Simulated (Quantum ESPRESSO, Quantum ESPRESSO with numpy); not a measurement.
# Strain and the band edges of NaHO, part 3 of 3

What does a small strain do to the gap and valleys of NaHO? The cell was relaxed beforehand at this level; its volume lies 5.7 % under that of the starting entry.

Quantum ESPRESSO 7.5; DFT PBEsol, scalar-relativistic, plane waves, GBRV ultrasoft pseudopotentials.

So far. Step 2 (Ground state): At this level the gap is 3.36 eV on the k-mesh of the self-consistent run, which can miss the band edges. Step 3 (Effective masses): The refined gap is 3.357 eV, within a few meV of the value on the ground-state mesh.

## Step 15: Strained cell: along z, -1 %

bands.in reads:

```
&CONTROL
  verbosity = 'high'
  calculation   = 'bands'
  prefix        = 'x'
  outdir        = './tmp'
  pseudo_dir    = './pseudo'
/
&SYSTEM
  nbnd = 15
  ibrav       = 0
  nat         = 3
  ntyp        = 3
  ecutwfc     = 45.0
  ecutrho     = 270.0
  occupations = 'fixed'
/
&ELECTRONS
  diago_full_acc = .true.
  diago_thr_init = 1.0d-9
  conv_thr         = 1.0d-10
  mixing_beta      = 0.7
  electron_maxstep = 100
/
ATOMIC_SPECIES
 Na     22.9898  Na.upf
 H       1.0080  H.upf
 O      15.9990  O.upf
CELL_PARAMETERS angstrom
     1.878585721    1.084601972    2.439604608
    -1.878585721    1.084601972    2.439604608
     0.000000000   -2.169203944    2.439604608
ATOMIC_POSITIONS crystal
 Na     0.016128071   0.016128071   0.016128071
 H      0.615701819   0.615701819   0.615701819
 O      0.481375111   0.481375111   0.481375111
K_POINTS crystal
 2
   0.000000000  0.000000000  0.000000000 1
   0.000000000  0.000000000  0.000000000 1
```

Started as:

```bash
> OMP_NUM_THREADS=1 mpirun -n 4 pw.x -nk 4 -in bands.in > bands.out
```

Log:

```text
[banner, memory and clock lines left out]
Program PWSCF v.7.5

     Atomic positions and unit cell read from directory:
     ./tmp/x.save/

     Message from routine setup:
     using ibrav=0 with symmetry is DISCOURAGED, use correct ibrav instead

     Message from routine divide_et_impera:
     suboptimal parallelization: some nodes have no k-points

     G-vector sticks info

     bravais-lattice index     =            0
     lattice parameter (alat)  =       6.1691  a.u.
     unit-cell volume          =     201.2652 (a.u.)^3
     number of atoms/cell      =            3
[...]
Band Structure Calculation
     Davidson diagonalization with overlap

     Computing kpt #:     1  of     1 on this pool

     ethr =  1.00E-09,  avg # of iterations = 20.0

     End of band structure calculation

          k = 0.0000 0.0000 0.0000 (  1035 PWs)   bands (ev):

   -46.8193 -18.8882 -18.8882 -18.8718 -15.1257  -1.2361   1.9860   1.9860
     5.3702  15.1231  15.1231  15.6735  19.7402  20.7907  20.7907

          k = 0.0000 0.0000 0.0000 (  1035 PWs)   bands (ev):

   -46.8193 -18.8882 -18.8882 -18.8718 -15.1257  -1.2361   1.9860   1.9860
     5.3702  15.1231  15.1231  15.6735  19.7402  20.7907  20.7907

     XML data file, pseudopotentials, collected wavefunctions
```

Run time: 1.3 s. Hardware: 4 MPI ranks of AMD EPYC 9R45 (Zen 5), shared host; peak memory 0.13 GiB.

From the highest filled level of the list; bands 1 to 8 are filled. Levels at the listed points:

```
k1  k2  k3  band 6 (eV)  band 7 (eV)  band 8 (eV)  band 9 (eV)  band 10 (eV)  band 11 (eV)
 0   0   0       -3.222            0            0        3.384         13.14         13.14
 0   0   0       -3.222            0            0        3.384         13.14         13.14
```

## Step 16: Deformation potentials

Levels of different cells share no zero. Differences between bands need none; single edges are taken against the potential at the nuclei and a deep semicore band.

This step: DFT PBEsol, scalar-relativistic, plane waves, GBRV ultrasoft pseudopotentials (Quantum ESPRESSO with numpy post-processing).

This step gave:

| Quantity | Value |
| --- | --- |
| modulus for uniform scaling (Voigt) | 33.5 GPa |
| conduction volume potential | -1.844 eV, from the deepest semicore band |
| valence volume potential | 1.625 eV, from the deepest semicore band |
| longitudinal constants | 37.4, 37.4, 50.3 GPa, along x, y and z of the run's Cartesian frame, ions relaxed |
| effective acoustic potentials | 1.82, 1.74 eV, electrons and holes, as the scattering model takes them: the volume part, with a shear part where a uniaxial potential or b and d were obtained; below cubic symmetry the r.m.s. over the strain directions that were run, each counted once |
| bulk modulus | 32.2 GPa |
| volume deformation potential of the gap | -3.469 eV, dE_gap/dlnV |
| pressure coefficient of the gap | 102.9 meV/GPa |

Central differences at +-0.01; hydro per unit volume strain; mean over a degenerate set; potential at the nuclei: smooth potential under a Gaussian of 0.2 Å, mean over atoms; neither reference gives absolute potentials. Deformation, by row:

```
strain        band  point  kx (Å⁻¹)  ky (Å⁻¹)  kz (Å⁻¹)  dE/d(strain), from the electrostatic potential at the nuclei (eV)  the same from the deepest semicore band (eV)  lowest branch less the mean (eV)  highest branch less the mean (eV)
 hydro  conduction      Γ         0         0         0                                                             -3.462                                        -1.844                                 -                                  -
 hydro     valence      Γ         0         0         0                                                              0.007                                         1.625                                 0                                  0
    xx  conduction      Γ         0         0         0                                                             -3.832                                        -1.629                                 -                                  -
    xx     valence      Γ         0         0         0                                                              0.035                                         2.238                            -0.737                              0.737
    zz  conduction      Γ         0         0         0                                                             -2.542                                        -1.999                                 -                                  -
    zz     valence      Γ         0         0         0                                                              0.181                                         0.724                                 0                                  0
```

One per cent more volume, by uniform scaling, moves the gap of 3.36 eV by -35 meV.

## Step 17: Summary of results

```json
{
  "modulus for uniform scaling (Voigt)": "33.5 GPa",
  "conduction volume potential": "-1.844 eV, from the deepest semicore band",
  "valence volume potential": "1.625 eV, from the deepest semicore band",
  "longitudinal constants": "37.4, 37.4, 50.3 GPa, along x, y and z of the run's Cartesian frame, ions relaxed",
  "effective acoustic potentials": "1.82, 1.74 eV, electrons and holes, as the scattering model takes them: the volume part, with a shear part where a uniaxial potential or b and d were obtained; below cubic symmetry the r.m.s. over the strain directions that were run, each counted once",
  "bulk modulus": "32.2 GPa",
  "volume deformation potential of the gap": "-3.469 eV, dE_gap/dlnV",
  "pressure coefficient of the gap": "102.9 meV/GPa"
}
```

**Reading.** The gap changes by -3.47 eV per unit of uniform volume strain, and by 103 meV per GPa of hydrostatic pressure. Uniform shrinking of the cell opens the gap. Differences between bands need no reference. Shifts of a single edge depend on the reference, and neither one used here is absolute. An elastic constant combination is negative: this structure is mechanically unstable. Below cubic symmetry pressure strains the axes unequally, so the pressure coefficient is built from the potentials along the axes and differs from −a/B.

[Launcher and loader lines and one remark on files are left out of these logs.]

[Logs are printed without paths, hosts, clocks, repeated set-up lines and the standing remarks that a program may print on its own settings, such as how far it seeks lower states.]

[Hosts, paths, dates, database ids (printed as entryN), source tags and the programs' standing remarks are cut or masked in the printed files.]
